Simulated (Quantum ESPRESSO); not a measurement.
# How Be2C absorbs and reflects light, part 3 of 3

Aim: the dielectric function of Be2C, and the optical constants that follow from it. The cell comes from an older database entry, whose edges can differ from later determinations, mostly by under a per cent.

Quantum ESPRESSO 7.5; DFT, PBE, plane waves with norm-conserving potentials (PseudoDojo), scalar-relativistic, independent-particle optical response without local fields and without the non-local commutator.

So far. Step 2 (Ground state): There is a gap, 1.32 eV on this mesh (points off the mesh can give less), so no carriers' term is needed.

The database entry behind the starting cell differs from later determinations by our own check (0.1 to 0.3 % short, probably kX units), so it need not match the best structure at ambient conditions.

### Step 5. Dielectric function

The spectrum is a sum over vertical transitions between filled and empty bands at the fixed density, so many empty bands are needed.

This step: DFT, PBE, plane waves with norm-conserving potentials (PseudoDojo), scalar-relativistic, independent-particle optical response without local fields and without the non-local commutator (Quantum ESPRESSO 7.5).

The input, epsilon.in:

```
&inputpp
  prefix = 'x'
  outdir = './tmp'
  calculation = 'eps'
/
&energy_grid
  smeartype = 'gauss'
  intersmear = 0.3
  wmin = 0.0
  wmax = 22
  nw = 500
/
```

Launch:

```console
$ mpirun -n 4 epsilon.x -nk 4 -in epsilon.in
```

Output:

```text
[banner, memory and clock lines left out]

     Broadcasting variables...

     IMPORTANT: XC functional enforced from input :
     Exchange-correlation= PBE
                           (   1   4   3   4   0   0   0)
     Any further DFT definition will be discarded

     G-vector sticks info

     Fermi energy [eV] is: 10.10134
     The system is a dielectric...
     metallic system: redefining wmin =     0.000000

     Performing eps calculation...

     xx,yy,zz plasmon frequences [eV] are:    21.309259187   21.309259537   21.309259900
```

Elapsed: 2.8 s, on 4 MPI ranks of Intel Xeon Platinum 8175M at 2.50GHz (Skylake/Cascade Lake), shared host; peak memory 0.05 GiB.

Numbers from this step:

* electronic dielectric constant ε∞, mean over x, y and z (by symmetry where fewer were run): 7.571
* main peak of Im epsilon, first axis: 7.299 eV

The Im ε, any direction has structure finer than the step of the table below, so its rows give means over 0.5 eV, whole bins alone (the curve runs from 0 to 22 eV). Peaks (eV: height): 7.32: 28.6, 8.20: 21.4.

Values under the direct gap are tails of Lorentzian lines. Im ε, any direction against photon energy; means over each step:

| photon energy (eV) | Im ε, any direction |
| --- | --- |
| 0.5 | 0.0181 |
| 1.0 | 0.0374 |
| 1.5 | 0.0596 |
| 2.0 | 0.0868 |
| 2.5 | 0.123 |
| 3.0 | 0.178 |
| 3.5 | 0.283 |
| 4.0 | 0.736 |
| 4.5 | 1.87 |
| 5.0 | 3.01 |
| 5.5 | 4.17 |
| 6.0 | 6.47 |
| 6.5 | 11.2 |
| 7.0 | 23.4 |
| 7.5 | 21.8 |
| 8.0 | 18.6 |
| 8.5 | 14.8 |
| 9.0 | 7.62 |
| 9.5 | 6.83 |
| 10.0 | 6.06 |
| 10.5 | 6.09 |
| 11.0 | 4.96 |
| 11.5 | 4.39 |
| 12.0 | 2.64 |
| 12.5 | 2.39 |
| 13.0 | 1.93 |
| 13.5 | 2.08 |
| 14.0 | 1.78 |
| 14.5 | 1.26 |
| 15.0 | 1.11 |
| 15.5 | 1.08 |
| 16.0 | 0.735 |
| 16.5 | 0.716 |
| 17.0 | 0.611 |
| 17.5 | 0.584 |
| 18.0 | 0.626 |
| 18.5 | 0.488 |
| 19.0 | 0.335 |
| 19.5 | 0.338 |
| 20.0 | 0.384 |
| 20.5 | 0.328 |
| 21.0 | 0.243 |
| 21.5 | 0.296 |

The Re ε, any direction by photon energy:

photon energy (eV), Re ε, any direction and a bar from the least value:
```
      0.0        7.6 ###################
      0.5        7.6 ###################
      1.0        7.7 ###################
      1.5        7.9 ###################
      2.0        8.1 ###################
      2.5        8.4 ####################
      3.0        8.9 ####################
      3.5        9.6 #####################
      4.0       10.9 #######################
      4.5       12.4 ########################
      5.0       12.0 ########################
      5.5       13.9 ##########################
      6.0       14.8 ###########################
      6.5       17.7 ##############################
      7.0       16.2 ############################
      7.5       -3.9 ######
      8.0        0.5 ###########
      8.5       -9.7 
      9.0       -5.5 #####
      9.5       -4.8 #####
     10.0       -3.3 #######
     10.5       -3.9 ######
     11.0       -4.1 ######
     11.5       -5.2 #####
     12.0       -3.9 ######
     12.5       -3.0 #######
     13.0       -2.7 ########
     13.5       -2.5 ########
     14.0       -2.5 ########
     14.5       -2.3 ########
     15.0       -1.7 #########
     15.5       -1.8 #########
     16.0       -1.6 #########
     16.5       -1.1 #########
     17.0       -1.1 #########
     17.5       -0.8 ##########
     18.0       -0.8 ##########
     18.5       -0.9 ##########
     19.0       -0.6 ##########
     19.5       -0.4 ##########
     20.0       -0.4 ##########
     20.5       -0.3 ##########
     21.0       -0.2 ##########
     21.5       -0.1 ###########
     22.0       -0.1 ###########
```

The reflectivity at normal incidence, any direction has structure finer than the step of the table below, so its rows give means over 0.5 eV, whole bins alone (the curve runs from 0 to 22 eV). Peaks (eV: height): 7.41: 59.3, 8.73: 67.2, 11.82: 64.7, 14.46: 64.7, 16.05: 67.6, 16.97: 63.3, 18.74: 65.4.

Table of reflectivity at normal incidence, any direction by photon energy; means over each step:

| photon energy (eV) | reflectivity at normal incidence, any direction (%) |
| --- | --- |
| 0.5 | 21.9 |
| 1.0 | 22.1 |
| 1.5 | 22.5 |
| 2.0 | 23.0 |
| 2.5 | 23.8 |
| 3.0 | 24.9 |
| 3.5 | 26.4 |
| 4.0 | 28.5 |
| 4.5 | 31.1 |
| 5.0 | 31.7 |
| 5.5 | 34.8 |
| 6.0 | 37.7 |
| 6.5 | 43.0 |
| 7.0 | 51.8 |
| 7.5 | 55.5 |
| 8.0 | 53.0 |
| 8.5 | 64.5 |
| 9.0 | 59.2 |
| 9.5 | 55.8 |
| 10.0 | 50.1 |
| 10.5 | 52.0 |
| 11.0 | 53.5 |
| 11.5 | 60.9 |
| 12.0 | 63.5 |
| 12.5 | 58.8 |
| 13.0 | 59.1 |
| 13.5 | 54.0 |
| 14.0 | 57.3 |
| 14.5 | 63.3 |
| 15.0 | 58.6 |
| 15.5 | 59.1 |
| 16.0 | 65.6 |
| 16.5 | 57.9 |
| 17.0 | 61.0 |
| 17.5 | 54.9 |
| 18.0 | 51.8 |
| 18.5 | 59.4 |
| 19.0 | 61.3 |
| 19.5 | 52.9 |
| 20.0 | 46.8 |
| 20.5 | 47.6 |
| 21.0 | 48.9 |
| 21.5 | 32.4 |

The refractive index n and extinction k by photon energy:

| photon energy (eV) | n | k |
| --- | --- | --- |
| 0 | 2.75 | 0 |
| 1 | 2.77 | 0.00672 |
| 2 | 2.84 | 0.0152 |
| 3 | 2.99 | 0.0295 |
| 4 | 3.30 | 0.103 |
| 5 | 3.49 | 0.432 |
| 6 | 3.92 | 0.765 |
| 7 | 4.76 | 2.54 |
| 8 | 3.01 | 2.93 |
| 9 | 1.37 | 2.73 |
| 10 | 1.40 | 2.29 |
| 11 | 1.02 | 2.26 |
| 12 | 0.628 | 2.06 |
| 13 | 0.555 | 1.73 |
| 14 | 0.555 | 1.66 |
| 15 | 0.390 | 1.36 |
| 16 | 0.271 | 1.30 |
| 17 | 0.256 | 1.10 |
| 18 | 0.332 | 0.969 |
| 19 | 0.215 | 0.812 |
| 20 | 0.285 | 0.682 |
| 21 | 0.215 | 0.527 |
| 22 | 0.353 | 0.449 |

The loss function −Im 1/ε at q → 0, any direction has structure finer than the step of the table below, so its rows give means over 0.5 eV, whole bins alone (the curve runs from 0 to 22 eV). Peaks (eV: height): 21.29: 3.31.

Values under the direct gap are tails of Lorentzian lines. The loss function −Im 1/ε at q → 0, any direction by energy loss; means over each step:

| energy loss (eV) | loss function −Im 1/ε at q → 0, any direction |
| --- | --- |
| 0.5 | 3.1e-4 |
| 1.0 | 6.3e-4 |
| 1.5 | 9.6e-4 |
| 2.0 | 0.00132 |
| 2.5 | 0.00173 |
| 3.0 | 0.00222 |
| 3.5 | 0.00300 |
| 4.0 | 0.00617 |
| 4.5 | 0.0119 |
| 5.0 | 0.0192 |
| 5.5 | 0.0192 |
| 6.0 | 0.0232 |
| 6.5 | 0.0245 |
| 7.0 | 0.0286 |
| 7.5 | 0.0473 |
| 8.0 | 0.0538 |
| 8.5 | 0.0480 |
| 9.0 | 0.0822 |
| 9.5 | 0.0979 |
| 10.0 | 0.124 |
| 10.5 | 0.117 |
| 11.0 | 0.126 |
| 11.5 | 0.102 |
| 12.0 | 0.120 |
| 12.5 | 0.156 |
| 13.0 | 0.176 |
| 13.5 | 0.207 |
| 14.0 | 0.199 |
| 14.5 | 0.189 |
| 15.0 | 0.259 |
| 15.5 | 0.256 |
| 16.0 | 0.243 |
| 16.5 | 0.380 |
| 17.0 | 0.371 |
| 17.5 | 0.533 |
| 18.0 | 0.580 |
| 18.5 | 0.503 |
| 19.0 | 0.672 |
| 19.5 | 1.10 |
| 20.0 | 1.28 |
| 20.5 | 1.52 |
| 21.0 | 2.24 |
| 21.5 | 3.12 |

Optical constants at common wavelengths, from n + ik = √ε:

| wavelength (nm) | n | k | R (%) | 1/α |
| --- | --- | --- | --- | --- |
| 1064 | 2.78 | 0.008 | 22.2 | 11 µm |
| 800 | 2.81 | 0.011 | 22.5 | 5.8 µm |
| 450 | 2.94 | 0.025 | 24.3 | 1.4 µm |
| 405 | 3.00 | 0.031 | 25.0 | 1.0 µm |
| 365 | 3.08 | 0.040 | 26.0 | 721 nm |
| 308 | 3.31 | 0.112 | 28.8 | 220 nm |
| 193 | 4.33 | 1.167 | 41.8 | 13 nm |

Below the direct gap, k and the depth come from the tails of the Lorentzian lines, not from transitions.

Rows near the edge hang on the gap, which this functional as a rule makes too small, and phonon-assisted absorption is left out.

### Step 6. Results

```json
{
 "electronic dielectric constant ε∞, mean over x, y and z (by symmetry where fewer were run) (independent particles)": "7.57",
 "main peak of Im epsilon, first axis": "7.30 eV"
}
```

In words: At this level (PBE, independent particles) Be2C has ε∞ = 7.57 and n = 2.77 at 1550 nm, and Im ε peaks at 7.3 eV. Distinct maxima of Im ε, read by a parabola through the highest points, lie at 7.30 eV (29), 8.20 eV (21) and 11.30 eV (5.8). Excitons and phonon-assisted transitions are missing, and so are local fields; PBE gaps are as a rule too small, which pulls the onset down and ε∞ up. epsilon.x leaves out the commutator of the non-local potential, so its intensities are off, as a rule too high. The sum runs over mesh points, so small or evenly spaced maxima can still be ripples of the mesh.

[Machine, clock, banner and «Message from routine» lines are left out of the logs.]

[Logs are printed without paths, hosts, clocks, repeated set-up lines and the standing remarks that a program may print on its own settings, such as how far it seeks lower states.]

[Hosts, paths, dates, database ids (printed as entryN), source tags and the programs' standing remarks are cut or masked in the printed files.]
